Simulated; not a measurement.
# Lu_Li (+1) in a 54-atom cell of LiF (Fm-3m), part 2 of 2

How does the lattice of LiF (Fm-3m) respond to Lu_Li at charge +1, and which states lie at the filling edge? The model is a cell of 54 host atoms with 1 Li taken out and 1 Lu put in.

Plane-wave PAW DFT, PBEsol; relaxation and single points of a defect supercell at fixed charge in a uniform background.

So far: The starting structure; Relaxing the atoms, PBEsol.

## (3) Levels and charges at this geometry

Level of this step: plane-wave PAW DFT, PBEsol; single point of a charged defect supercell on the structure relaxed with PBEsol; PAW set soft_1.

The relaxed structure is kept and the sampling changed to a 2×2×2 shifted mesh. This run also reports how far each state near the gap is spread, and the spin density at the nuclei.

The sampling is now a 2×2×2 shifted mesh.

The input, qp1_M1.point/input.yaml:

```yaml
crystal:
  checkpoint: "../qp1_M1.relax.run"
  host: checkpoint
total_charge: 1
basis:
  ecutwfc: 420
  xc_grid: 2
hamiltonian:
  xc: pbesol
  pseudopotentials: { kind: paw, paw: { folder: soft_1 }, xc_functional: pbe }
kpoints:
  mp_grid: { grid: [2, 2, 2], shift: [0.5, 0.5, 0.5] }
magnetization:
  spin_polarized: true
  initial_magnetization: 1
  spin_locking: { lock_magnetization: hard }
scf:
  occupations: { method: fermi_dirac, width: 0.01 }
  max_iter: 60
output:
  forces: true
  eigenvalues: true
  charged_corrections:
    epsilon: 2.09
    static_epsilon: 9.46
    defect_position: [0.666667, 0.666667, 0.333333]
  eigenstates: { localisation: true }
  populations: true
  efg: {}
checkpoint:
  read: "../qp1_M1.relax.run"
  write: "../qp1_M1.point.run"
  compress: false
  write_wavefunctions: false
  write_every: 100000
```

Run with:

```console
$ dft run input.yaml --threads 4 --pin off --max-ram 7536MiB --backend cpu --events-out ev --progress --plain --runs-dir out
```

Numbers of over 12 decimals in the logs are rounded to 6 here.

The program printed:

```text
[...]
crystal.checkpoint: the structure is that of <dir>, a `relax` run, at its step 14: its result, under pbesol at a charge of 1 e; 54 atoms read, 0 with a starting moment; crystal.structure_sha256 for this input is
Lu: projections on atomic orbitals take those of the free atom [Kr 4d10] 4f14 5s2 5p6 5d1 6s2, of charge +0.00 (hamiltonian.pseudopotentials.projection_atoms); the dataset's partial waves leave at most 4.6e-5 of an orbital's norm unspanned inside its sphere
Lu: output.efg is read without spin–orbit coupling, which moves field gradients at and beside such atoms by some per cent and up to a factor of two; PAW files take it under magnetization.noncollinear and magnetization.spin_orbit
[...]
Crystal: 54 atoms, lattice volume = 434.138 Å³
Basis set: ecut = 420 eV, 8441 PW (Γ), exchange–correlation on 120×120×120 points (8 copies of the dense FFT grid, shifted against one another)
Bands: 200, of which v1, the nominal top of the filled ones, is band 146 counted from 1 (145 counted from 0)
Symmetry: 1 space group operations
[...]
k-points: 4 of 8 (time reversal used)
[...]
Stability of the state it starts from, as read at its close in the collinear treatment: not read negative (Ritz values of 1 − χ₀K, real part plus size of imaginary part, from 1.0 to 1.1, by its mixing steps under no symmetry); [...]
Starting moments: Σ|m| = 1 μB on 54 of 54 sites; this step starts from the density that it was given
[...]
iter 1 solved again at ethr=1.30e-6 eV; its pass at ethr=3.10e-3 eV (dr2=3.79e-3 eV) is discarded
[...]
SCF iter   8: F=-41589.573465 eV  HF=-41589.573465 eV  |F-HF|=9.10e-9  |Δ(HF+E_count)|=   9.36e-9  Δρ=1.11e-6 (↑1.11e-6 ↓1.03e-6)  dr2=1.35e-8  dr2_m=1.30e-10  M=1.000 μB ∫|m|=1.031 μB  ethr=2.97e-11  ⟨swp⟩=3.0  Hψ=3960  notcnv=0
SCF 1 converged in 8 iterations: F = -41589.573465 eV  dr2 = 1.35e-8
[...]
SCF converged after 8 iterations
[...]
Magnetization: 1.0000 μB (146.0000 up, 145.0000 down)
Absolute magnetization: 1.0288 μB (∫|ρ↑−ρ↓|, with the PAW one-centre terms)
[...]
Per-site moments (μB) at R_I (Å): [(0.000240811, 0.802093), (0.00011927, 0.781609), (0.000557696, 0.801227), [... 51 left out ...]
Free energy (F): -41589.573465 eV
[...]
Internal energy: -41589.573465 eV  (E = F + TS)
E sigma→0 (E₀):  -41589.573465 eV
Fermi energy:    9.781893 (↑ 9.886324, ↓ 6.601128) eV
[...]
--- Forces (eV/Å), atoms counted from 1 ---
  atom   1  Li     0.00137549    -0.00151926    -0.00594833
  atom   2  F     -0.00749824     0.00275253     0.00342074
  [... 18 atoms left out ...]
  atom  21  Li    -0.01200500     0.00992802     0.00183373
  [... 6 atoms left out ...]
  atom  28  F      0.00526442    -0.00898094    -0.02893312
  [... 3 atoms left out ...]
  atom  32  F      0.00648195    -0.02602289     0.00597090
  [... 1 atom left out ...]
  atom  34  F      0.03079501     0.00186679     0.00046438
  [... 2 atoms left out ...]
  atom  37  Li     0.00224867     0.01161545    -0.01210306
  [... 1 atom left out ...]
  atom  39  Li    -0.00833003    -0.00226591    -0.00843464
  [... 4 atoms left out ...]
  atom  44  F     -0.02827769    -0.00483059     0.00286579
  [... 1 atom left out ...]
  atom  46  F     -0.00852418     0.01220628    -0.00548830
  [... 3 atoms left out ...]
  atom  50  F      0.00075683     0.00088929     0.02968817
  atom  51  Lu    -0.00524191     0.01642004    -0.00511629
  [... 3 atoms left out ...]
  max |Σ_I F_I| component: 3.96e-6 eV/Å
--- PAW observables at the nuclei: V_zz in 10²¹ V/m², potentials from the cell's mean, atoms counted from 1 ---
  [... 40 lines on atoms farther from the defect left out ...]
  atom  21  Li V_zz =    +0.088951   η = 0.7754   by run symmetry: allowed
            electrostatic potential = -167.509671 V   contact ρ = 93.000490 e/Å³   contact ρ_s (e/Å³): all electrons +0.021752, valence +0.021585
  [... 12 lines on atoms farther from the defect left out ...]
  atom  28  F  V_zz =    -2.125296   η = 0.4255   by run symmetry: allowed
[...]
atom  32  F  V_zz =    +1.094874   η = 0.9416   by run symmetry: allowed
[...]
atom  34  F  V_zz =    +1.084167   η = 0.9381   by run symmetry: allowed
[...]
atom  37  Li V_zz =    +0.089290   η = 0.7689   by run symmetry: allowed
[...]
atom  39  Li V_zz =    +0.089303   η = 0.7745   by run symmetry: allowed
[...]
atom  44  F  V_zz =    -2.153769   η = 0.4204   by run symmetry: allowed
[...]
atom  46  F  V_zz =    -2.177580   η = 0.4226   by run symmetry: allowed
[...]
atom  50  F  V_zz =    +1.081309   η = 0.9409   by run symmetry: allowed
[...]
atom  51  Lu V_zz =    +0.912667   η = 0.2572   by run symmetry: allowed
[...]
--- Charged-cell corrections in eV (Makov–Payne, q = +1.000 e, ε = 2.090 of the electrons, 9.460 with the ions) ---
[...]
E_corr1          = +1.314032  (monopole, q²α_M/2εL)
  F Makov-Payne    = n/a  (the rows are of the electrons' constant alone; dft place-levels tells what screens the charge)
[...]
--- Band table (eV; the first three rows and the last of 8) ---
[...]
[... further k-points left out ...]
--- Löwdin populations: 54 sites ---
  site symbol       q [e]    m [muB]
     0     Li      2.2155     0.0004
     1      F      7.7179     0.0011
  [... 18 atoms left out ...]
    20     Li      2.2094     0.0048
  [... 6 atoms left out ...]
    27      F      7.5547     0.0137
  [... 3 atoms left out ...]
    31      F      7.5760     0.0120
  [... 1 atom left out ...]
    33      F      7.5758     0.0119
  [... 2 atoms left out ...]
    36     Li      2.2093     0.0048
  [... 1 atom left out ...]
    38     Li      2.2093     0.0047
  [... 4 atoms left out ...]
    43      F      7.5546     0.0138
  [... 1 atom left out ...]
    45      F      7.5551     0.0139
  [... 3 atoms left out ...]
    49      F      7.5753     0.0118
    50     Lu     24.3944     0.6556
  [... 3 atoms left out ...]
  spilling = 0.005374 (of n_electrons = 291.000000)
```

Elapsed: 71 s, on 4 threads of Arm Neoverse V1, shared host; peak memory 2.1 GiB.

Under PBEsol at a 2×2×2 shifted mesh the largest force component on this structure is 0.03 eV/Å.

From eigenstates.tsv, first k-point; energies on the run's zero. The participation number counts the atoms that a state is spread over, of 54; bands count from 0.

| spin | band | energy (eV) | occupation | participation | largest share on | share |
| --- | --- | --- | --- | --- | --- | --- |
| down | 139 | 2.619 | 1.00 | 1.1 | Lu51 | 0.95 |
| down | 140 | 2.672 | 1.00 | 1.1 | Lu51 | 0.96 |
| down | 141 | 2.676 | 1.00 | 1.1 | Lu51 | 0.96 |
| down | 142 | 2.772 | 1.00 | 1.2 | Lu51 | 0.91 |
| down | 143 | 2.784 | 1.00 | 1.3 | Lu51 | 0.89 |
| down | 144 | 2.873 | 1.00 | 1.2 | Lu51 | 0.90 |
| down | 145 | 10.316 | 0.00 | 13.8 | Lu51 | 0.21 |
| down | 146 | 10.784 | 0.00 | 3.4 | Lu51 | 0.52 |
| down | 147 | 10.814 | 0.00 | 3.3 | Lu51 | 0.54 |
| down | 148 | 11.420 | 0.00 | 8.3 | Lu51 | 0.33 |
| down | 149 | 12.122 | 0.00 | 40.9 | Lu51 | 0.08 |
| up | 140 | 2.633 | 1.00 | 1.1 | Lu51 | 0.96 |
| up | 141 | 2.635 | 1.00 | 1.1 | Lu51 | 0.96 |
| up | 142 | 2.757 | 1.00 | 1.2 | Lu51 | 0.91 |
| up | 143 | 2.769 | 1.00 | 1.3 | Lu51 | 0.89 |
| up | 144 | 2.821 | 1.00 | 1.3 | Lu51 | 0.89 |
| up | 145 | 9.166 | 1.00 | 7.1 | Lu51 | 0.33 |
| up | 146 | 10.542 | 0.00 | 3.5 | Lu51 | 0.52 |
| up | 147 | 10.570 | 0.00 | 3.3 | Lu51 | 0.53 |
| up | 148 | 11.145 | 0.00 | 15.6 | Lu51 | 0.22 |
| up | 149 | 11.865 | 0.00 | 23.8 | Lu51 | 0.11 |
| up | 150 | 12.184 | 0.00 | 44.6 | F32 | 0.04 |

Under PBEsol at the first k-point of a 2×2×2 shifted mesh, the highest filled state is spin up, spread over 7 of 54 atoms, and the lowest empty one, 1.15 eV above it, is spin down, spread over 14 of 54 atoms.

Valence electrons by atom (Löwdin), nearest atoms first, with the excess over far atoms of the same element, which can also hold differences between inequivalent host sites (the log counts sites from 0):

| atom | distance from the centre (Å) | electrons | excess |
| --- | --- | --- | --- |
| Lu51 | 0.11 | 24.394 | - |
| F50 | 2.11 | 7.575 | -0.143 |
| F32 | 2.11 | 7.576 | -0.142 |
| F34 | 2.12 | 7.576 | -0.142 |
| F44 | 2.17 | 7.555 | -0.163 |
| F28 | 2.18 | 7.555 | -0.163 |
| F46 | 2.18 | 7.555 | -0.163 |
| Li37 | 2.94 | 2.209 | -0.007 |

The largest moments in the atoms' spheres: Lu51 0.13, F40 0.02, F46 0.02, F44 0.02, F28 0.02, Li9 0.01 μB.

Contact couplings A = (2/3) μ0 ge μB gN μN ρs / (2S h), for each element's most abundant magnetic isotope:

| atom | isotope | distance from the centre (Å) | contact spin density (e/Å³) | A (MHz) |
| --- | --- | --- | --- | --- |
| Lu51 | 175Lu | 0.11 | 25.4 | 1917.8 |
| F40 | 19F | 3.59 | 0.939 | 585.4 |
| F46 | 19F | 2.18 | 0.617 | 384.5 |
| F44 | 19F | 2.17 | 0.615 | 383.6 |
| F28 | 19F | 2.18 | 0.613 | 381.9 |
| F32 | 19F | 2.11 | 0.407 | 254.1 |
| F34 | 19F | 2.12 | 0.407 | 253.6 |
| F50 | 19F | 2.11 | 0.406 | 253.3 |
| F20 | 19F | 3.42 | 0.165 | 102.9 |
| Li9 | 7Li | 3.01 | 0.142 | 36.6 |

From the caveats of place-levels on the PBEsol run of this state at a 2×2×2 shifted mesh, each cut to its opening words:

- charge +1 (1 μB): it parts from the run at its places by a charge that spreads by about 1.9 Å along one vector (1.2 Å or more is wide), by its potential at epsilon 2.09, taken [...]
- charge +1 (1 μB): its alignment with the host at atomic sites is doubtful: the cell is too small to show whether the defect's potential has decayed: take a larger one

## (4) Results

* charge: +1
* total moment: 1.00 μB, locked in the input
* energy gained in the first finished relaxation of this state as set up: 3.11 eV, from the randomly displaced start
* largest displacement from the ideal sites: 0.32 Å
* neighbours of Lu51: F 2.12, F 2.12, F 2.12, F 2.17, F 2.17, F 2.18 Å
* move of Lu51 off its site: 0.11 Å
* highest filled state at the first k-point: spin up, spread over 7 of 54 atoms
* lowest empty state at the first k-point: 1.15 eV above it, spin down, spread over 14 of 54 atoms

What this shows: At charge +1 the cell relaxes by 3.11 eV from its start (a figure that depends in part on that start) in its first finished relaxation; after the last one (PBEsol) atoms stand up to 0.32 Å from the ideal sites; at the first k-point the highest filled state is spread over 7 of 54 atoms and the lowest empty one lies 1.15 eV above it. place-levels (PBEsol) holds charge +1 at 1 μB, and puts (+2/+1) at 6.95 eV and (+1/0) at 7.70 eV above the valence top, with a gap of 9.06 eV. The energy fell by 3.114 eV from the randomly displaced start; against the sites as typed, F46 ends farthest off, by 0.32 Å, once the mean shift is taken out. Against a neutral run at the same places, place-levels reads the difference in charge as wide (1.89 Å where it is widest against the cell, wide from 1.20 Å); the carrier so read can be that of either run. What this leaves open: the images are only 8.5 Å apart; PBEsol makes the gap too small and tends to spread out bound carriers; spin–orbit coupling, which can matter with heavy atoms, is left out.

[Logs are printed without paths, hosts, clocks, repeated set-up lines and the standing remarks that a program may print on its own settings, such as how far it seeks lower states.]

[Hosts, paths, dates, database ids (printed as entryN), source tags and the programs' standing remarks are cut or masked in the printed files.]

[A defect's name tells the site on which it was built; relaxed atoms can leave that site.]

[For some hosts the program warned that the k-mesh of the response run may be too coarse for force constants and the static dielectric constant; such warnings are not shown here.]
